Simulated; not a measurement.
# The substitutional impurity W_Al in AlN (P6_3mc) at charge +2, part 2 of 2

Wanted: the geometry of W_Al at charge +2 in AlN (P6_3mc), and the states that it brings. We take a cell of 72 host atoms with 1 Al taken out and 1 W put in.

Plane-wave PAW DFT, r2SCAN; relaxation and single points of a defect supercell at fixed charge in a uniform background.

So far: The starting structure; Relaxation, r2SCAN.

### 2. Relaxation, r2SCAN (continued)

Level of this step: plane-wave PAW DFT, r2SCAN; relaxation of all atoms of a defect supercell at fixed charge in a uniform background; PAW set soft_1.

The steps of the relaxation:

```
step  energy less that of the first step (eV)  largest force component (eV/Å)
   1                                   0.0000                          3.1112
   2                                  -2.2768                          1.2168
   3                                  -2.6270                          1.7007
   4                                  -3.0219                          0.6526
   5                                  -3.0703                          0.0777
   6                                  -3.0717                          0.0599
   7                                  -3.0719                          0.0126
```

The atoms that moved most (Å, from the sites as typed, ahead of the random displacement, the mean shift of all atoms taken out):

```
atom      dx      dy      dz  length
 W34   0.032  -0.014  -0.098   0.104
Al33   0.035  -0.021  -0.083   0.092
Al41  -0.004   0.038  -0.080   0.088
 Al9  -0.034  -0.016  -0.079   0.088
Al26   0.011  -0.081   0.030   0.087
Al58   0.075   0.028   0.028   0.084
Al42  -0.057   0.037   0.030   0.074
 N35   0.061  -0.040   0.007   0.073
```

The largest force component ends at 0.0126 eV/Å, within the tolerance of 0.02 eV/Å. The energy fell by 3.07 eV, counted from the randomly displaced start.

Neighbours of W34 at the end:

```
atom  distance (Å)
 N35         1.895
 N43         1.927
 N11         1.932
 N40         1.965
 N36         2.918
Al33         3.060
Al41         3.084
 Al9         3.088
```

### 3. Levels and charges at this geometry

The relaxed structure is kept and the sampling changed to a 2×2×2 shifted mesh. This run also reports how far each state near the gap is spread, and the spin density at the nuclei.

The sampling is now a 2×2×2 shifted mesh.

The input, qp2_M1.point/input.yaml:

```yaml
crystal:
  checkpoint: "../qp2_M1.relax.run"
  host: checkpoint
total_charge: 2
basis:
  ecutwfc: 500
  xc_grid: 2
hamiltonian:
  xc: r2scan
  pseudopotentials: { kind: paw, paw: { folder: soft_1 } }
kpoints:
  mp_grid: { grid: [2, 2, 2], shift: [0.5, 0.5, 0.5] }
magnetization:
  spin_polarized: true
  initial_magnetization: 1
  spin_locking: { lock_magnetization: hard }
scf:
  occupations: { method: fermi_dirac, width: 0.01 }
  max_iter: 60
output:
  forces: true
  eigenvalues: true
  charged_corrections:
    epsilon: [4.49, 4.49, 4.72]
    static_epsilon: [8.15, 8.15, 9.65]
    defect_position: [0.444444, 0.555556, 0.499602]
  eigenstates: { localisation: true }
  populations: true
  efg: {}
checkpoint:
  read: "../qp2_M1.relax.run"
  write: "../qp2_M1.point.run"
  compress: false
  write_wavefunctions: false
  write_every: 100000
```

The run is started by

```console
$ dft run input.yaml --threads 8 --pin off --max-ram 15073MiB --backend cpu --events-out ev --progress --plain --runs-dir out
```

Numbers of over 12 decimals in the logs are rounded to 6 here.

The log of the run:

```text
[...]
crystal.checkpoint: the structure is that of <dir>, a `relax` run, at its step 7: its result, under r2scan at a charge of 2 e; 72 atoms read, 1 with a starting moment; crystal.structure_sha256 for this input is
W: output.efg is read without spin–orbit coupling, which moves field gradients at and beside such atoms by some per cent and up to a factor of two; PAW files take it under magnetization.noncollinear and magnetization.spin_orbit
[...]
Crystal: 72 atoms, lattice volume = 748.907 Å³
Basis set: ecut = 500 eV, 18913 PW (Γ), exchange–correlation on 144×144×150 points (8 copies of the dense FFT grid, shifted against one another)
Bands: 221, of which v1, the nominal top of the filled ones, is band 149 counted from 1 (148 counted from 0)
Symmetry: 1 space group operations
[...]
k-points: 4 of 8 (time reversal used)
[...]
Stability of the state it starts from, as read at its close in the collinear treatment: not read, because the mixer in use, unlike msr1, does not test its closes by its own steps (another_mixer); its run was given moments
Starting moments: Σ|m| = 1 μB on 1 of 72 sites; this step starts from the density that it was given
[...]
SCF iter  12: F=-43297.379974 eV  HF=-43297.379974 eV  |F-HF|=2.90e-9  |Δ(HF+E_count)|=   4.45e-9  Δρ=4.51e-7 (↑4.51e-7 ↓4.41e-7)  dr2=4.10e-9  dr2_τ=4.63e-11  dr2_m=1.99e-10  M=1.000 μB ∫|m|=1.130 μB  ethr=8.75e-12  ⟨swp⟩=3.9  Hψ=4834  notcnv=0
SCF 1 converged in 12 iterations: F = -43297.379974 eV  dr2 = 4.10e-9
[...]
this state was not tested for a lower state beside it, because the mixer in use, unlike msr1, does not test its closes by its own steps (another_mixer; see scf.mixing.algorithm and scf.lower_state_search)
SCF converged after 12 iterations
Magnetization: 1.0000 μB (149.0000 up, 148.0000 down)
Absolute magnetization: 1.1349 μB (∫|ρ↑−ρ↓|, with the PAW one-centre terms)
[...]
Per-site moments (μB) at R_I (Å): [(1.8166172995659134e-5, 0.775243), (0.000105634, 0.768507), (-1.97585858320726e-5, 0.772419), [... 69 left out ...]
Free energy (F): -43297.379974 eV
[...]
Internal energy: -43297.379974 eV  (E = F + TS)
E sigma→0 (E₀):  -43297.379974 eV
Fermi energy:    9.671938 (↑ 9.671938, ↓ 8.690707) eV
[...]
--- Forces (eV/Å), atoms counted from 1 ---
  atom   1  Al     0.02317872    -0.01538479    -0.02044022
  atom   2  Al     0.01624780     0.02900757    -0.00394754
  [... 8 atoms left out ...]
  atom  11  N      0.05198015    -0.10056858     0.05019027
  [... 1 atom left out ...]
  atom  13  Al     0.02344402    -0.01917506    -0.01804749
  [... 20 atoms left out ...]
  atom  34  W     -0.10671151     0.06667319    -0.05984688
  atom  35  N      0.04187522    -0.02450978     0.03600070
  atom  36  N     -0.04449954     0.02721811     0.03939244
  atom  37  Al     0.02762354    -0.01619436    -0.02447249
  [... 2 atoms left out ...]
  atom  40  N     -0.02630603     0.01402872    -0.00760622
  [... 2 atoms left out ...]
  atom  43  N      0.10956749     0.00387019     0.05162852
  [... 1 atom left out ...]
  atom  45  Al     0.02864916    -0.01265418    -0.01740781
  [... 27 atoms left out ...]
  max |Σ_I F_I| component: 8.32e-3 eV/Å
--- PAW observables at the nuclei: V_zz in 10²¹ V/m², potentials from the cell's mean, atoms counted from 1 ---
  [... 2 lines on atoms farther from the defect left out ...]
  atom   2  Al V_zz =    +2.332727   η = 0.3175   by run symmetry: allowed
            electrostatic potential = -1230.995075 V   contact ρ = 10108.086998 e/Å³   contact ρ_s (e/Å³): all electrons -0.000004, valence +0.000757
  [... 16 lines on atoms farther from the defect left out ...]
  atom  11  N  V_zz =    -1.436356   η = 0.3369   by run symmetry: allowed
[...]
atom  13  Al V_zz =    +1.905934   η = 0.2271   by run symmetry: allowed
[...]
atom  34  W  V_zz =   +22.317481   η = 0.3507   by run symmetry: allowed
[...]
atom  35  N  V_zz =    +1.007999   η = 0.1253   by run symmetry: allowed
[...]
atom  36  N  V_zz =    +1.240078   η = 0.0550   by run symmetry: allowed
[...]
atom  37  Al V_zz =    +2.160965   η = 0.1387   by run symmetry: allowed
[...]
atom  40  N  V_zz =    -1.611130   η = 0.2604   by run symmetry: allowed
[...]
atom  43  N  V_zz =    -1.328593   η = 0.4813   by run symmetry: allowed
[...]
atom  45  Al V_zz =    +1.943281   η = 0.2229   by run symmetry: allowed
[...]
F Makov-Payne    = n/a  (the rows are of the electrons' constant alone; dft place-levels tells what screens the charge)
[...]
--- Band table (eV; the first three rows and the last of 8) ---
[...]
[... further k-points left out ...]
--- Löwdin populations: 72 sites ---
  site symbol       q [e]    m [muB]
     0     Al      1.8435     0.0001
     1     Al      1.8592     0.0023
  [... 8 atoms left out ...]
    10      N      5.8643     0.0309
  [... 1 atom left out ...]
    12     Al      1.8636     0.0088
  [... 20 atoms left out ...]
    33      W     12.5271     0.8071
    34      N      5.8429     0.0013
    35      N      6.0523    -0.0022
    36     Al      1.8616     0.0029
  [... 2 atoms left out ...]
    39      N      5.8706     0.0354
  [... 2 atoms left out ...]
    42      N      5.8617     0.0273
  [... 1 atom left out ...]
    44     Al      1.8634     0.0083
  [... 27 atoms left out ...]
  spilling = 0.007980 (of n_electrons = 297.000000)
```

It took 2.3 min on 8 threads of Arm Neoverse V1, shared host; peak memory 7.5 GiB; 16 min of CPU time.

Under r2SCAN at a 2×2×2 shifted mesh the largest force component on this structure is 0.11 eV/Å, so it isn't at rest in these settings.

From eigenstates.tsv, first k-point; energies on the run's zero. The participation number counts the atoms that a state is spread over, of 72; bands count from 0.

```
spin  band  energy (eV)  occupation  participation  largest share on  share
down   142        6.670        1.00           33.4               N55   0.07
down   143        6.690        1.00           32.1               N39   0.06
down   144        6.790        1.00           42.7               N36   0.04
down   145        6.881        1.00           34.0               N23   0.06
down   146        6.934        1.00           36.4               N56   0.05
down   147        7.019        1.00           38.3               N24   0.05
down   148       10.414        0.00            3.0               W34   0.55
down   149       10.928        0.00            3.1               W34   0.55
down   150       11.408        0.00            5.6               W34   0.38
down   151       11.529        0.00            5.0               W34   0.42
down   152       12.067        0.00            6.0               W34   0.38
  up   143        6.688        1.00           32.0               N39   0.06
  up   144        6.781        1.00           42.7               N55   0.04
  up   145        6.880        1.00           34.1               N23   0.06
  up   146        6.930        1.00           36.3               N56   0.05
  up   147        7.014        1.00           38.1               N24   0.05
  up   148        9.395        1.00            3.2               W34   0.54
  up   149       10.003        0.00            3.1               W34   0.55
  up   150       11.186        0.00            5.6               W34   0.39
  up   151       11.341        0.00            5.1               W34   0.41
  up   152       11.905        0.00            5.6               W34   0.39
  up   153       13.186        0.00           53.4               W34   0.04
```

Under r2SCAN at the first k-point of a 2×2×2 shifted mesh, the highest filled state is spin up, spread over 3 of 72 atoms, and the lowest empty one, 0.61 eV above it, is spin up, spread over 3 of 72 atoms.

Löwdin populations of the atoms near the centre, and their excess over far atoms of the same element, which can also hold differences between inequivalent host sites (the log counts sites from 0):

```
atom  distance from the centre (Å)  electrons  excess
 W34                          0.11     12.527       -
 N40                          1.86      5.871  -0.187
 N11                          1.95      5.864  -0.193
 N43                          1.95      5.862  -0.196
 N35                          1.95      5.843  -0.215
 N36                          3.02      6.052  -0.005
Al13                          3.11      1.864   0.017
Al45                          3.12      1.863   0.017
```

The largest moments in the atoms' spheres: W34 0.36, N40 0.03, N11 0.03, N43 0.02, N35 0.00, Al13 0.00 μB.

Contact couplings A = (2/3) μ0 ge μB gN μN ρs / (2S h), for each element's most abundant magnetic isotope:

```
atom  isotope  distance from the centre (Å)  contact spin density (e/Å³)  A (MHz)
 W34     183W                          0.11                        -3.64   -101.6
 Al9     27Al                          3.16                        0.182     31.4
Al41     27Al                          3.16                        0.158     27.3
Al42     27Al                          3.17                        0.152     26.2
Al10     27Al                          3.17                        0.139     23.9
Al13     27Al                          3.11                        0.130     22.5
Al26     27Al                          3.18                        0.128     22.1
Al45     27Al                          3.12                        0.116     20.0
Al58     27Al                          3.18                        0.111     19.2
 N15      14N                          4.75                       0.0209      1.0
```

From the caveats of place-levels on the r2SCAN run of this state at a 2×2×2 shifted mesh, each cut to its opening words:

- charge +2 (1 μB): it parts from the run that its charge is read beside by 2 carriers, of which the mean alone is read, by its potential at epsilon [4.49, 4.49, 4.72], taken for [...]
- charge +2 (1 μB): its alignment with the host at atomic sites is doubtful: the mean over the far sites moves by -0.0519 eV from their farther parts to their nearer, more than [...]
- charge +2 (1 μB): its displacements don't fall off away from the defect: farther atoms stand 0.012 Å off the host's places
- charge +2 (1 μB): flagged: stability check not made

### 4. Results

```yaml
charge: +2
total_moment: 1.00 μB, locked in the input
energy_gained_in_the_first_finished_relaxation_of_this_state_as_set_up: 3.07 eV, from the randomly displaced start
largest_displacement_from_the_ideal_sites: 0.10 Å
neighbours_of_w34: N 1.89, N 1.93, N 1.93, N 1.97, N 2.92, Al 3.06, Al 3.08, Al 3.09 Å
correction_by_place_levels_image_charge_and_alignment_r2scan: 1.67 eV
move_of_w34_off_its_site: 0.10 Å
highest_filled_state_at_the_first_k_point: spin up, spread over 3 of 72 atoms
lowest_empty_state_at_the_first_k_point: 0.61 eV above it, spin up, spread over 3 of 72 atoms
largest_contact_hyperfine_coupling: -102 MHz (183W, W34)
```

At charge +2 the cell relaxes by 3.07 eV from its start (a figure that depends in part on that start) in its first finished relaxation; after the last one (r2SCAN) atoms stand up to 0.10 Å from the ideal sites; at the first k-point the highest filled state is spread over 3 of 72 atoms and the lowest empty one lies 0.61 eV above it. place-levels (r2SCAN) holds charge +2 at 1 μB, and puts (+2/+1) at 1.75 eV above the valence top, with a gap of 4.88 eV. The energy fell by 3.072 eV from the randomly displaced start; against the sites as typed, W34 ends farthest off, by 0.10 Å, once the mean shift is taken out. Against a neutral run at the same places, place-levels reads the difference in charge as narrow (1.09 Å where it is widest against the cell, wide from 1.40 Å); the carrier so read can be that of either run. What this leaves open: r2SCAN makes the gap too small and tends to spread out bound carriers; spin–orbit coupling, which can matter with heavy atoms, is left out; force components of up to 0.11 eV/Å remain in a run at the final settings.

[Logs are printed without paths, hosts, clocks, repeated set-up lines and the standing remarks that a program may print on its own settings, such as how far it seeks lower states.]

[Hosts, paths, dates, database ids (printed as entryN), source tags and the programs' standing remarks are cut or masked in the printed files.]

[A defect's name tells the site on which it was built; relaxed atoms can leave that site.]

[For some hosts the program warned that the k-mesh of the response run may be too coarse for force constants and the static dielectric constant; such warnings are not shown here.]
